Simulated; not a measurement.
# Quasiparticle gap of AlBO3 (R-3c), part 2 of 2

How far does one-shot GW move the PBE gap of AlBO3 (R-3c)?

PBE, then G0W0 on it, plane waves, PAW. Known limits of the many-body steps: finite bands, screening cutoff and k mesh; no spin-orbit coupling in G0W0.

So far. Step 2 (The PBE band structure): Over mesh and path the gap is 5.941 eV, from k = Γ to k = (0.250, 0.250, 0.250). The least direct gap found is 6.059 eV, at k = (0.150, 0.150, 0.150). On the 6×6×6 mesh alone the same run gives 5.971 eV, so that mesh misses an edge of PBE: 5.971 − 5.941 = +0.030 eV. The pressure in this cell is 7 GPa; the cell is kept.

In doubt: masses and optical values from hybrid runs of this build are listed as unsure (in some of the runs), which bears on the screening that GW takes from such a start.

### 3. G0W0 on the 4×4×4 mesh

G0W0 replaces the xc potential by a self-energy built once from the orbitals of the start. Levels are corrected in the window of bands that the input names, at points of the mesh.

This step: G0W0 on PBE, plane waves, PAW.

The input, input.yaml:

```yaml
crystal:
  lattice:
    - [2.2319, 1.2885880658, 4.5816666667]
    - [-2.2319, 1.2885880658, 4.5816666667]
    - [0.0, -2.5771761316, 4.5816666667]
  atoms:
    - { symbol: Al, position: [0.0, 0.0, 0.0] }
    - { symbol: Al, position: [0.5, 0.5, 0.5] }
    - { symbol: B, position: [0.25, 0.25, 0.25] }
    - { symbol: B, position: [0.75, 0.75, 0.75] }
    - { symbol: O, position: [0.94098, 0.55902, 0.25] }
    - { symbol: O, position: [0.25, 0.94098, 0.55902] }
    - { symbol: O, position: [0.55902, 0.25, 0.94098] }
    - { symbol: O, position: [0.05902, 0.44098, 0.75] }
    - { symbol: O, position: [0.75, 0.05902, 0.44098] }
    - { symbol: O, position: [0.44098, 0.75, 0.05902] }
kpoints:
  mp_grid: { grid: [4, 4, 4] }
hamiltonian:
  xc: pbe
scf:
  occupations: { method: fixed }
gw:
  n_empty_bands: 329
  ecut_chi: 150.0
  qp_bands: [v3, c3]
  qp_kpoints: band_edges
  screening: { model: contour_deformation }
```

Launch:

```
$ dft run input.yaml --threads 3 --pin off --max-ram 64512MiB --backend cuda --events-out ev --progress --plain --runs-dir out --devices 1 --max-vram 24GiB  # rebuilt from the run's record
```

Numbers of over 12 decimals in the logs are rounded to 6 here.

Log:

```text
GPUs: using 1 of 1 available (devices: 1).
[...]
GPU FFT provider: cuFFT
GPU libraries: cuBLAS 13.8.1, cuFFT 12.4.0, cuSOLVER 12.3.2
Crystal: 10 atoms, lattice volume = 79.061 Å³
Basis set: ecut = 420 eV, 1539 PW (Γ)
Bands: 34, of which v1, the nominal top of the filled ones, is band 24 counted from 1 (23 counted from 0)
Symmetry: 12 space group operations
[...]
k-points: 13 of 64
[...]
GPU buffer pool allocated for 46656 grid points (all kernels)
[...]
SCF iter   1: F=—  HF=-4803.394005 eV  |F-HF|=—  |Δ(HF+E_count)|=         —  Δρ=1.57e-3  dr2=7.01e-4  ethr=1.77e-3  ⟨swp⟩=5.0  Hψ=1697  notcnv=0  defer=98
[...]
SCF iter   6: F=-4803.397511 eV  HF=-4803.397511 eV  |F-HF|=3.06e-9  |Δ(HF+E_count)|=   2.05e-7  Δρ=3.20e-6  dr2=3.67e-9  ethr=2.08e-10  ⟨swp⟩=11.5  Hψ=1951  notcnv=0
SCF 1 converged in 6 iterations: F = -4803.397511 eV  dr2 = 3.67e-9
[...]
NSCF: frozen V_eff on 13 k-points
the band table was solved once the SCF had ended and its energy, with any forces and stress, was formed, with the checks that follow a solve (1803 applications of the Hamiltonian). They found nothing against the state; the energy, forces and stress were not computed again (output.eigenvalues in the input reference)
[...]
G₀W₀ screening: q 1/13
[... further progress lines ...]
[...]
SCF converged after 6 iterations
Free energy (F): -4803.397511 eV
[...]
Internal energy: -4803.397511 eV  (E = F + TS)
E sigma→0 (E₀):  -4803.397511 eV
Fermi energy:    7.348381 eV
[...]
--- Band table (eV; the first three rows and the last of 13) ---
  k-point 0: bands = [... 20 lower, 6.2581, 6.4878, 7.3484, 7.3484, 13.5255, 13.8639, 15.9306, 18.4098, ... 6 higher]
  k-point 1: bands = [... 20 lower, 6.0600, 6.5585, 6.7964, 7.2195, 13.7573, 14.9910, 15.1854, 17.8873, ... 6 higher]
  k-point 2: bands = [... 20 lower, 5.9482, 5.9482, 7.0561, 7.0561, 14.2732, 14.2732, 16.9312, 16.9312, ... 6 higher]
  k-point 12: bands = [... 20 lower, 6.7007, 6.7007, 6.7007, 6.7007, 13.8603, 13.8603, 16.5906, 16.5906, ... 6 higher]
--- G₀W₀: contour deformation, 6 samples at zero and on the imaginary axis and 2 off it, 64 q-points, 329 empty bands' worth ---
  eigenvalues of the whole cell's RPA ε∞ on this k-mesh (on a slab, of 1 + 4πα/V) = 2.8709, 3.1554, 3.1554; static W/v taken at q = 0 is 0.325429
  bands read: the sum over 353 bands ends inside a degenerate multiplet in 4 slots, whose members it reads at an even weight; the widest, k=12: bands 353 to 356 (counted from 1) at 1/4 each
  gw.qp_kpoints: band_edges: 12 of 13 stored k-points solved, in 1 pass; an edge of the gap read off the rows below is read off those points alone
    valence top: of the k-points left out ik 6 came nearest to being solved in a further pass, in band 24 (counted from 1, as in the quasiparticle table): it holds the edge there only if its correction is more favourable than any solved in that band by at least 0.508 eV; those differ by 0.096 eV
    conduction bottom: of the k-points left out ik 6 came nearest to being solved in a further pass, in band 25 (counted from 1, as in the quasiparticle table): it holds the edge there only if its correction is more favourable than any solved in that band by at least 0.925 eV; those differ by 0.182 eV
    ik  band        ε_KS         Σx   Σc(E_QP)       V_xc       Z   E_QP_lin       E_QP  E_QP is
     0    22      6.4878   -26.1536     4.3847   -20.2853  0.7988     4.9857     5.0042  root
     0    23      7.3484   -27.4452     4.4753   -21.5826  0.8025     5.9465     5.9611  root
     0    24      7.3484   -27.4452     4.4753   -21.5826  0.8025     5.9465     5.9611  root
     0    25     13.5255    -7.8105    -4.4820   -13.5797  0.8385    14.8224    14.8128  root
     0    26     13.8639   -11.0744    -4.1425   -16.5216  0.8477    15.1771    15.1687  root
     0    27     15.9306    -8.8433    -5.1131   -15.6087  0.8202    17.6053    17.5829  root
     1    22      6.5585   -26.5502     4.4593   -20.6139  0.7999     5.0633     5.0815  root
     1    23      6.7964   -26.6758     4.4723   -20.7439  0.7996     5.3193     5.3368  root
     1    24      7.2195   -27.2332     4.4986   -21.3200  0.8015     5.7893     5.8049  root
     1    25     13.7573    -7.8129    -4.5248   -13.6412  0.8381    15.0708    15.0608  root
     1    26     14.9910   -11.4709    -4.2157   -17.1189  0.8423    16.4344    16.4233  root
     1    27     15.1854    -8.5110    -4.8055   -14.8263  0.8313    16.7109    16.6951  root
     2    22      5.9482   -26.3535     4.5100   -20.2743  0.8004     4.3579     4.3790  root
     2    23      7.0561   -26.9914     4.5199   -21.0189  0.8005     5.5866     5.6035  root
     2    24      7.0561   -26.9914     4.5199   -21.0189  0.8005     5.5866     5.6035  root
     2    25     14.2732    -7.9268    -4.6096   -13.8949  0.8384    15.6430    15.6317  root
     2    26     14.2732    -7.9268    -4.6096   -13.8949  0.8384    15.6430    15.6317  root
     2    27     16.9312   -10.6511    -4.6567   -16.9320  0.8361    18.5732    18.5554  root
     3    22      6.3978   -26.2532     4.4237   -20.3344  0.7997     4.8839     4.9028  root
     3    23      6.9045   -26.9868     4.4962   -21.0274  0.8020     5.4242     5.4413  root
     3    24      6.9114   -26.8439     4.4985   -20.9032  0.7997     5.4523     5.4692  root
     3    25     13.7161    -7.8563    -4.5059   -13.6621  0.8393    15.0258    15.0160  root
     3    26     15.2709   -11.5170    -4.2672   -17.2488  0.8394    16.7476    16.7355  root
     3    27     15.2817    -8.5908    -4.8490   -14.9729  0.8288    16.8316    16.8148  root
     4    22      6.3157   -26.5455     4.4444   -20.5910  0.8013     4.7867     4.8056  root
     4    23      6.8111   -26.8559     4.5354   -20.8200  0.8012     5.2923     5.3107  root
     4    24      7.0250   -26.9474     4.5074   -20.9921  0.8005     5.5602     5.5771  root
     4    25     14.3265    -8.0972    -4.6349   -14.1155  0.8341    15.7221    15.7099  root
     4    26     14.6961    -8.2647    -4.6855   -14.3790  0.8343    16.1382    16.1250  root
     4    27     16.4440   -10.6645    -4.5026   -16.7105  0.8399    18.0020    17.9874  root
     5    22      6.3561   -26.3712     4.4712   -20.4080  0.7989     4.8450     4.8641  root
     5    23      6.9422   -26.9029     4.5041   -20.9288  0.8010     5.4549     5.4722  root
     5    24      7.0926   -27.0581     4.5060   -21.1125  0.8008     5.6366     5.6530  root
     5    25     14.0456    -7.8889    -4.5642   -13.7867  0.8381    15.3899    15.3792  root
     5    26     14.9149    -8.5742    -4.7391   -14.7971  0.8309    16.4136    16.3988  root
     5    27     16.0830   -10.9376    -4.4232   -16.9001  0.8411    17.6363    17.6222  root
     7    22      6.3643   -27.0246     4.4632   -21.0536  0.8037     4.8382     4.8565  root
     7    23      7.1525   -27.3088     4.4710   -21.4238  0.8026     5.7230     5.7385  root
     7    24      7.1525   -27.3088     4.4710   -21.4238  0.8026     5.7230     5.7385  root
     7    25     13.2891    -7.2038    -4.5461   -12.9816  0.8459    14.5292    14.5208  root
[...]
11    22      6.2601   -26.5068     4.4543   -20.5293  0.8014     4.7175     4.7368  root
    11    23      6.8022   -26.7421     4.4927   -20.7663  0.8009     5.3013     5.3192  root
    11    24      6.8022   -26.7421     4.4927   -20.7663  0.8009     5.3013     5.3192  root
    11    25     14.5730    -8.1548    -4.6882   -14.2564  0.8331    15.9995    15.9865  root
    11    26     14.5730    -8.1548    -4.6882   -14.2564  0.8331    15.9995    15.9865  root
    11    27     17.0937   -10.4214    -4.6514   -16.7066  0.8374    18.7454    18.7276  root
    12    22      6.7007   -27.0697     4.4641   -21.1324  0.8032     5.2102     5.2274  root
    12    23      6.7007   -27.0697     4.4641   -21.1324  0.8032     5.2102     5.2274  root
    12    24      6.7007   -27.0697     4.4641   -21.1324  0.8032     5.2102     5.2274  root
    12    25     13.8603    -6.8965    -4.7071   -12.8896  0.8434    15.1563    15.1464  root
    12    26     13.8603    -6.8965    -4.7071   -12.8896  0.8434    15.1563    15.1464  root
    12    27     16.5906   -11.5085    -4.6105   -17.7297  0.8310    18.2186    18.2013  root
```

Elapsed: 15 s, on 1 × NVIDIA H100 80GB HBM3 (shared by 3 runs) with 3 threads of AMD EPYC 7R13 (Zen 3), shared host; peak memory 1.5 GiB.

This step gave:

```yaml
bands_summed: 353
rpa_eps_infinity_on_this_mesh_eigenvalues: 2.871, 3.155, 3.155
plane_waves_in_the_screening_matrix: 333
q_points_in_the_mesh: 64
g0w0_gap_over_the_corrected_points: 8.560 eV
k_of_the_valence_top: 0, 0, 0
k_of_the_conduction_bottom: 0.25, 0.25, 0.25
starting_gap_on_the_mesh: 5.941 eV
z_at_the_valence_top: 0.8025
z_at_the_conduction_bottom: 0.8459
least_direct_g0w0_gap_over_the_corrected_points: 8.782 eV
```

Over 12 of 13 irreducible mesh points the G0W0 gap is 8.560 eV, from k = Γ to k = (0.250, 0.250, 0.250). The PBE gap of this run on the mesh is 5.941 eV. The two states that bound the G0W0 gap lie that far apart at the start, so the correction of the gap is 8.560 − 5.941 = +2.619 eV. The start of this run differs from the step before in mesh (6×6×6 and 4×4×4).

Labels follow the order of the start: v1 is the top filled band, c1 the lowest empty one; levels that stay degenerate share a row, the window can cut a multiplet, doubted levels are not marked in this list, bands outside the window were not corrected, and the list may be a part of the corrected levels. Levels before and after the correction, in eV, zero at the valence-band top of each column:

```
           conduction bottom  valence top
Kohn-Sham               5.94         0.00
     G0W0               8.56         0.00
```

```
                            level  occupation  energy (eV)
Kohn-Sham                    Γ v3           2       -0.861
Kohn-Sham                 Γ v2-v1           2        0.000
Kohn-Sham                    Γ c1           0        6.177
Kohn-Sham                    Γ c2           0        6.516
Kohn-Sham                    Γ c3           0        8.582
Kohn-Sham     (0.25 0.25 0.25) v3           2       -0.984
Kohn-Sham  (0.25 0.25 0.25) v2-v1           2       -0.196
Kohn-Sham     (0.25 0.25 0.25) c1           0        5.941
Kohn-Sham     (0.25 0.25 0.25) c2           0        7.599
Kohn-Sham     (0.25 0.25 0.25) c3           0        7.824
     G0W0                    Γ v3           2       -0.957
     G0W0                 Γ v2-v1           2        0.000
     G0W0                    Γ c1           0        8.852
     G0W0                    Γ c2           0        9.208
     G0W0                    Γ c3           0       11.622
     G0W0     (0.25 0.25 0.25) v3           2       -1.105
     G0W0  (0.25 0.25 0.25) v2-v1           2       -0.223
     G0W0     (0.25 0.25 0.25) c1           0        8.560
     G0W0     (0.25 0.25 0.25) c2           0       10.439
     G0W0     (0.25 0.25 0.25) c3           0       10.706
```

The parts of the quasiparticle energy for the two states that bound the G0W0 gap, in eV on the run's own scale (QP = start + Σx + Σc − Vxc, with Σc at the quasiparticle energy):

```
             edge                      k  band   start       Σx      Σc      Vxc      Z      QP
      valence top                      Γ    23   7.348  −27.445   4.475  −21.583  0.802   5.961
conduction bottom  (0.250, 0.250, 0.250)    25  13.289   −7.204  −4.546  −12.982  0.846  14.521
```

### 4. Side by side

Each gap is the least one over the points named; times are wall times on shared hosts, not benchmarks. A G0W0 time includes the run's own self-consistent start. Rows marked * are further runs, not shown as steps, whose inputs differ from the G0W0 step on the same start in the columns given; solver thresholds can differ too.

```
    level   mesh       files, cutoff    bands summed, screening                            points  gap (eV)  valence top      conduction bottom  least direct gap (eV)   time
      PBE  6×6×6  soft_2 PAW, 420 eV                          -                     mesh and path     5.941            Γ  (0.250, 0.250, 0.250)                  6.059  4.7 s
G0W0@PBE*  4×4×4  soft_2 PAW, 420 eV                 140, 75 eV  12 of 13 irreducible mesh points     8.447            Γ  (0.250, 0.250, 0.250)                  8.672  6.9 s
 G0W0@PBE  4×4×4  soft_2 PAW, 420 eV                353, 150 eV  12 of 13 irreducible mesh points     8.560            Γ  (0.250, 0.250, 0.250)                  8.782   15 s
G0W0@PBE*  4×4×4  soft_2 PAW, 420 eV  353, 150 eV, plasmon pole  12 of 13 irreducible mesh points     8.535            Γ  (0.250, 0.250, 0.250)                  8.760   27 s
```

### 5. Summary of results

```
PBE gap over mesh and path                         : 5.941 eV, from k = Γ to k = (0.250, 0.250, 0.250)
G0W0@PBE gap over 12 of 13 irreducible mesh points : 8.560 eV, from k = Γ to k = (0.250, 0.250, 0.250)
GW settings                                        : 4×4×4 mesh, 329 empty bands, screening to 150 eV
known limits                                       : finite bands, screening cutoff and k mesh; no spin-orbit coupling in G0W0
```

In words: Over 12 of 13 irreducible mesh points the G0W0 gap is 8.560 eV, from k = Γ to k = (0.250, 0.250, 0.250). The PBE gap of this run on the mesh is 5.941 eV. The two states that bound the G0W0 gap lie that far apart at the start, so the correction of the gap is 8.560 − 5.941 = +2.619 eV. The valence state moves by 5.961 − 7.348 = −1.387 eV and the conduction state by 14.521 − 13.289 = +1.232 eV, on the run's own scale; with 140 bands the edge states move by −1.002 and +1.505 eV, so the split between the edges depends on the bands and cutoff. Both edges that PBE shows over mesh and path lie at k points where levels were corrected. Levels at other points were not corrected, so a lower G0W0 gap elsewhere in the zone is not ruled out. From 140 bands and 75 eV to 353 bands and 150 eV the gap moves by 8.560 − 8.447 = +0.113 eV; bands and screening cutoff rise together, so their parts are not told apart. Two runs can't test a law of convergence, so the limit is not known. With the plasmon pole model in place of the contour deformation model and all else as in the G0W0@PBE row with 353 bands, the gap differs by 8.535 − 8.560 = −0.025 eV. G0W0 on other starts in this series, not shown as steps and not all at these settings: 9.375 eV on HSE06 (4×4×4, soft_2 PAW, 353 bands, 150 eV) and 8.559 eV on LDA (4×4×4, soft_2 PAW, 353 bands, 150 eV). The G0W0 runs are scalar-relativistic. No pair of G0W0 runs that differ in the mesh alone is shown (4×4×4 is a supercell whose nearest images lie 18 Å apart), so the error from the mesh is not known here. G0W0 is shown with one set of atomic data (soft_2 PAW), so the error from the files is not known here.

[Paths, hosts, dates, memory and timing lines, banners, echoed tables and standing remarks are left out of the program output.]

[Logs are printed without paths, hosts, clocks, repeated set-up lines and the standing remarks that a program may print on its own settings, such as how far it seeks lower states.]

[Runs of the session that timed out or met a known fault of the program may be left out.]

[Cells called generated may have been cut or substituted from an entry of the Crystallography Open Database or the Materials Project.]

[Hosts, paths, dates, database ids (printed as entryN), source tags and the programs' standing remarks are cut or masked in the printed files.]

[Where an RPA ε∞ is given, it is that of the G0W0 mesh and is not shown converged in it. Names of k-points follow the symmetry that the program found, which can be lower than the space group named. Band edges on a path are those of the sampled points; other points can move an edge, and change direct to indirect where valleys lie close.]

[Hybrid gaps are those of their k-mesh and are not shown converged in it.]
